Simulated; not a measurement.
# Charge state −2 of Ag_Si in SiO2 (P3_121), part 2 of 2

How does the lattice of SiO2 (P3_121) respond to Ag_Si at charge −2, and which states lie at the filling edge? The model is a cell of 72 host atoms with 1 Si taken out and 1 Ag put in.

Plane-wave PAW DFT, r2SCAN; relaxation and single points of a defect supercell at fixed charge in a uniform background.

So far: Set-up; Geometry, r2SCAN.

## 3. Single point on the relaxed structure

Level of this step: plane-wave PAW DFT, r2SCAN; single point of a charged defect supercell on the structure relaxed with r2SCAN; PAW set soft_1.

Defect states can disperse in a cell of this size, so the energy is taken again at a 2×2×2 shifted mesh, on the relaxed structure. This run also reports how far each state near the gap is spread, and the spin density at the nuclei.

The sampling is now a 2×2×2 shifted mesh.

Input file qm2_M1.point/input.yaml:

```yaml
crystal:
  checkpoint: "../qm2_M1.relax.run"
  host: checkpoint
total_charge: -2
basis:
  ecutwfc: 500
  xc_grid: 2
hamiltonian:
  xc: r2scan
  pseudopotentials: { kind: paw, paw: { folder: soft_1 } }
kpoints:
  mp_grid: { grid: [2, 2, 2], shift: [0.5, 0.5, 0.5] }
magnetization:
  spin_polarized: true
  initial_magnetization: 1
  spin_locking: { lock_magnetization: hard }
scf:
  occupations: { method: fermi_dirac, width: 0.01 }
  max_iter: 100
output:
  forces: true
  eigenvalues: true
  charged_corrections:
    epsilon: [2.49, 2.49, 2.52]
    static_epsilon: [4.64, 4.64, 4.86]
    defect_position: [0.265514, 0.265514, 0.5]
  eigenstates: { localisation: true }
  populations: true
  efg: {}
checkpoint:
  read: "../qm2_M1.relax.run"
  write: "../qm2_M1.point.run"
  compress: false
  write_wavefunctions: false
  write_every: 100000
```

Started as:

```
> dft run input.yaml --threads 4 --pin off --max-ram 15073MiB --backend cpu --events-out ev --progress --plain --runs-dir out
```

Numbers of over 12 decimals in the logs are rounded to 6 here.

The log of the run:

```text
[...]
crystal.checkpoint: the structure is that of <dir>, a `relax` run, at its step 12: its result, under r2scan at a charge of -2 e; 72 atoms read, 0 with a starting moment; crystal.structure_sha256 for this input is
Ag: output.efg is read without spin–orbit coupling, which moves field gradients at and beside such atoms by some per cent and up to a factor of two; PAW files take it under magnetization.noncollinear and magnetization.spin_orbit
[...]
Crystal: 72 atoms, lattice volume = 908.797 Å³
Basis set: ecut = 500 eV, 23025 PW (Γ), exchange–correlation on 144×144×160 points (8 copies of the dense FFT grid, shifted against one another)
Bands: 273, of which v1, the nominal top of the filled ones, is band 201 counted from 1 (200 counted from 0)
Symmetry: 1 space group operations
[...]
k-points: 4 of 8 (time reversal used)
[...]
Stability of the state it starts from, as read at its close in the collinear treatment: not read, because the mixer in use, unlike msr1, does not test its closes by its own steps (another_mixer); its run was given moments
Starting moments: Σ|m| = 1 μB on 72 of 72 sites; this step starts from the density that it was given
[...]
SCF iter   5: F=-49666.073812 eV  HF=-49666.073812 eV  |F-HF|=2.18e-8  |Δ(HF+E_count)|=   2.88e-8  Δρ=1.56e-6 (↑1.56e-6 ↓1.53e-6)  dr2=7.34e-8  dr2_τ=8.75e-10  dr2_m=5.35e-10  M=1.000 μB ∫|m|=1.101 μB  ethr=2.49e-11  ⟨swp⟩=7.5  Hψ=8223  notcnv=0
SCF 1 converged in 5 iterations: F = -49666.073812 eV  dr2 = 7.34e-8
[...]
this state was not tested for a lower state beside it, because the mixer in use, unlike msr1, does not test its closes by its own steps (another_mixer; see scf.mixing.algorithm and scf.lower_state_search)
SCF converged after 5 iterations
Magnetization: 1.0000 μB (201.0000 up, 200.0000 down)
Absolute magnetization: 1.0990 μB (∫|ρ↑−ρ↓|, with the PAW one-centre terms)
[...]
Per-site moments (μB) at R_I (Å): [(-5.329528219396249e-7, 0.663515), (0.000578025, 0.644075), (-2.723633972135029e-5, 0.662747), [... 69 left out ...]
Free energy (F): -49666.073812 eV
[...]
Internal energy: -49666.073812 eV  (E = F + TS)
E sigma→0 (E₀):  -49666.073812 eV
Fermi energy:    5.220747 (↑ 6.896343, ↓ 5.153150) eV
[...]
--- Forces (eV/Å), atoms counted from 1 ---
  atom   1  Si    -0.00241118    -0.00341252     0.00285995
  atom   2  Si     0.00865606    -0.00407791     0.01137281
  [... 1 atom left out ...]
  atom   4  O      0.00283483    -0.00126956     0.00521258
  [... 4 atoms left out ...]
  atom   9  O     -0.00082171     0.00255815     0.00223749
  atom  10  Ag    -0.00206788    -0.00600614    -0.00351872
  [... 1 atom left out ...]
  atom  12  Si    -0.01318486     0.00538564    -0.00318457
  [... 1 atom left out ...]
  atom  14  O      0.00172841     0.00259182    -0.00262159
  [... 1 atom left out ...]
  atom  16  O      0.00066824    -0.00103035    -0.00332614
  [... 15 atoms left out ...]
  atom  32  O      0.00760530     0.00070170     0.00350168
  [... 5 atoms left out ...]
  atom  38  Si     0.00142816    -0.00220861    -0.00122245
  [... 6 atoms left out ...]
  atom  45  O     -0.00477855     0.00802622     0.00034305
  [... 27 atoms left out ...]
  max |Σ_I F_I| component: 8.29e-4 eV/Å
--- PAW observables at the nuclei: V_zz in 10²¹ V/m², potentials from the cell's mean, atoms counted from 1 ---
  [... 2 lines on atoms farther from the defect left out ...]
  atom   2  Si V_zz =    -5.200823   η = 0.1462   by run symmetry: allowed
            electrostatic potential = -1355.441757 V   contact ρ = 12846.304222 e/Å³   contact ρ_s (e/Å³): all electrons +0.001853, valence +0.001976
  [... 2 lines on atoms farther from the defect left out ...]
  atom   4  O  V_zz =    -4.909574   η = 0.9396   by run symmetry: allowed
[...]
atom   9  O  V_zz =    +5.888856   η = 0.9535   by run symmetry: allowed
[...]
atom  10  Ag V_zz =    +4.859308   η = 0.2315   by run symmetry: allowed
[...]
atom  12  Si V_zz =    -5.204599   η = 0.1475   by run symmetry: allowed
[...]
atom  14  O  V_zz =    +5.888348   η = 0.9543   by run symmetry: allowed
[...]
atom  16  O  V_zz =    -4.910622   η = 0.9370   by run symmetry: allowed
[...]
atom  32  O  V_zz =    +9.356844   η = 0.0560   by run symmetry: allowed
[...]
atom  38  Si V_zz =    -3.878250   η = 0.4714   by run symmetry: allowed
[...]
atom  45  O  V_zz =    +9.365161   η = 0.0542   by run symmetry: allowed
[...]
F Makov-Payne    = n/a  (the rows are of the electrons' constant alone; dft place-levels tells what screens the charge)
[...]
--- Band table (eV; the first three rows and the last of 8) ---
[...]
[... further k-points left out ...]
--- Löwdin populations: 72 sites ---
  site symbol       q [e]    m [muB]
     0     Si      2.2106    -0.0001
     1     Si      2.2863    -0.0010
  [... 1 atom left out ...]
     3      O      6.8972     0.1034
  [... 4 atoms left out ...]
     8      O      6.8616     0.1332
     9     Ag     17.8615     0.4872
  [... 1 atom left out ...]
    11     Si      2.2864    -0.0010
  [... 1 atom left out ...]
    13      O      6.8615     0.1331
  [... 1 atom left out ...]
    15      O      6.8972     0.1032
  [... 15 atoms left out ...]
    31      O      6.7939    -0.0004
  [... 5 atoms left out ...]
    37     Si      2.2704    -0.0004
  [... 6 atoms left out ...]
    44      O      6.7940    -0.0004
  [... 27 atoms left out ...]
  spilling = 0.013162 (of n_electrons = 401.000000)
```

Elapsed: 4.6 min, on 4 threads of Intel Xeon Platinum 8259CL at 2.50GHz (Skylake/Cascade Lake), shared host; peak memory 6.3 GiB; 16 min of CPU time.

Under r2SCAN at a 2×2×2 shifted mesh the largest force component on this structure is 0.02 eV/Å.

States next to the filling edge at the first k-point, on the run's own zero (eigenstates.tsv). The participation number counts the atoms that a state is spread over, of 72; bands count from 0.

| spin | band | energy (eV) | occupation | participation | largest share on | share |
| --- | --- | --- | --- | --- | --- | --- |
| down | 194 | 2.965 | 1.00 | 5.2 | O9 | 0.30 |
| down | 195 | 3.370 | 1.00 | 4.0 | Ag10 | 0.44 |
| down | 196 | 3.673 | 1.00 | 3.1 | O16 | 0.40 |
| down | 197 | 3.918 | 1.00 | 4.2 | O4 | 0.30 |
| down | 198 | 3.993 | 1.00 | 4.0 | Ag10 | 0.38 |
| down | 199 | 4.586 | 1.00 | 3.7 | Ag10 | 0.38 |
| down | 200 | 5.720 | 0.00 | 3.3 | Ag10 | 0.51 |
| down | 201 | 9.490 | 0.00 | 62.4 | O70 | 0.03 |
| down | 202 | 10.210 | 0.00 | 50.2 | O7 | 0.04 |
| down | 203 | 10.284 | 0.00 | 54.7 | O25 | 0.03 |
| down | 204 | 10.410 | 0.00 | 53.5 | O61 | 0.04 |
| up | 195 | 3.250 | 1.00 | 4.0 | Ag10 | 0.42 |
| up | 196 | 3.562 | 1.00 | 3.4 | O16 | 0.38 |
| up | 197 | 3.751 | 1.00 | 4.2 | O4 | 0.32 |
| up | 198 | 3.873 | 1.00 | 4.1 | Ag10 | 0.37 |
| up | 199 | 4.218 | 1.00 | 3.9 | Ag10 | 0.33 |
| up | 200 | 4.725 | 1.00 | 4.4 | Ag10 | 0.41 |
| up | 201 | 9.465 | 0.00 | 61.3 | Ag10 | 0.03 |
| up | 202 | 10.163 | 0.00 | 46.7 | Ag10 | 0.06 |
| up | 203 | 10.280 | 0.00 | 54.8 | O25 | 0.03 |
| up | 204 | 10.384 | 0.00 | 53.5 | O61 | 0.04 |
| up | 205 | 10.886 | 0.00 | 50.1 | Ag10 | 0.07 |

Under r2SCAN at the first k-point of a 2×2×2 shifted mesh, the highest filled state is spin up, spread over 4 of 72 atoms, and the lowest empty one, 1.00 eV above it, is spin down, spread over 3 of 72 atoms.

Valence electrons by atom (Löwdin), nearest atoms first, with the excess over far atoms of the same element, which can also hold differences between inequivalent host sites (the log counts sites from 0):

| atom | distance from the centre (Å) | electrons | excess |
| --- | --- | --- | --- |
| Ag10 | 0.70 | 17.861 | - |
| O4 | 1.84 | 6.897 | 0.097 |
| O16 | 1.85 | 6.897 | 0.097 |
| O9 | 2.24 | 6.862 | 0.061 |
| O14 | 2.24 | 6.861 | 0.061 |
| Si2 | 2.90 | 2.286 | 0.072 |
| Si12 | 2.91 | 2.286 | 0.072 |
| O32 | 3.17 | 6.794 | -0.007 |

The largest moments in the atoms' spheres: Ag10 0.43, O9 0.09, O14 0.09, O4 0.07, O16 0.07, O40 0.01 μB.

Isotropic hyperfine couplings from the contact spin densities (Fermi contact term with core polarisation, no dipolar part), the largest:

| atom | isotope | distance from the centre (Å) | contact spin density (e/Å³) | A (MHz) |
| --- | --- | --- | --- | --- |
| Ag10 | 107Ag | 0.70 | 2.45 | -66.1 |
| O4 | 17O | 1.84 | 0.390 | -35.0 |
| O16 | 17O | 1.85 | 0.389 | -34.9 |
| O9 | 17O | 2.24 | 0.367 | -32.9 |
| O14 | 17O | 2.24 | 0.367 | -32.9 |
| Si30 | 29Si | 3.30 | -0.0455 | 6.0 |
| Si38 | 29Si | 3.29 | -0.0454 | 6.0 |
| O44 | 17O | 4.18 | 0.0442 | -4.0 |
| O33 | 17O | 4.19 | 0.0441 | -4.0 |
| O40 | 17O | 4.65 | 0.0198 | -1.8 |

From the caveats of place-levels on the r2SCAN run of this state at a 2×2×2 shifted mesh, each cut to its opening words:

- charge −2 (1 μB): it parts from the run that its charge is read beside by 2 carriers, of which the mean alone is read, by its potential at epsilon [2.49, 2.49, 2.52], taken for [...]
- charge −2 (1 μB): its alignment with the host at atomic sites is doubtful: the mean over the far sites moves by -0.1309 eV from their farther parts to their nearer, more than [...]
- charge −2 (1 μB): flagged: stability check not made

## 4. Outcome

```json
{
  "charge": "−2",
  "total moment": "1.00 μB, locked in the input",
  "energy gained in the first finished relaxation of this state as set up": "20.77 eV, from the randomly displaced start",
  "largest displacement from the ideal sites": "0.86 Å",
  "neighbours of Ag10": "O 2.00, O 2.00, O 2.24, O 2.24, Si 3.14, Si 3.14 Å",
  "correction by place-levels, image charge and alignment (r2SCAN)": "1.18 eV",
  "move of Ag10 off its site": "0.70 Å",
  "highest filled state at the first k-point": "spin up, spread over 4 of 72 atoms",
  "lowest empty state at the first k-point": "1.00 eV above it, spin down, spread over 3 of 72 atoms",
  "largest moment in an atom's sphere": "0.43 μB on Ag10",
  "largest contact hyperfine coupling": "-66 MHz (107Ag, Ag10)"
}
```

At charge −2 the cell relaxes by 20.77 eV from its start (a figure that depends in part on that start) in its first finished relaxation; after the last one (r2SCAN) atoms stand up to 0.86 Å from the ideal sites; at the first k-point the highest filled state is spread over 4 of 72 atoms and the lowest empty one lies 1.00 eV above it. place-levels (r2SCAN) holds charge −2 at 1 μB, and puts (−1/−2) at 3.62 eV above the valence top, with a gap of 6.60 eV. The energy fell by 20.775 eV from the randomly displaced start; against the sites as typed, O14 ends farthest off, by 0.86 Å, once the mean shift is taken out. Ag10 ends 0.70 Å from where it was put, so the defect's name tells the start alone. Atoms in the farther half of the cell moved by 0.11 Å (median): the host may distort by itself, the coarse k-points may move its atoms, or the cell is too small for the defect's strain, so these moves and energies may not be those of an isolated defect. Against a neutral run at the same places, place-levels reads the difference in charge as narrow (1.80 Å where it is widest against the cell, wide from 1.88 Å); the carrier so read can be that of either run. Keep in mind: r2SCAN makes the gap too small and tends to spread out bound carriers; spin–orbit coupling, which can matter with heavy atoms, is left out.

[Logs are printed without paths, hosts, clocks, repeated set-up lines and the standing remarks that a program may print on its own settings, such as how far it seeks lower states.]

[Hosts, paths, dates, database ids (printed as entryN), source tags and the programs' standing remarks are cut or masked in the printed files.]

[A defect's name tells the site on which it was built; relaxed atoms can leave that site.]

[For some hosts the program warned that the k-mesh of the response run may be too coarse for force constants and the static dielectric constant; such warnings are not shown here.]
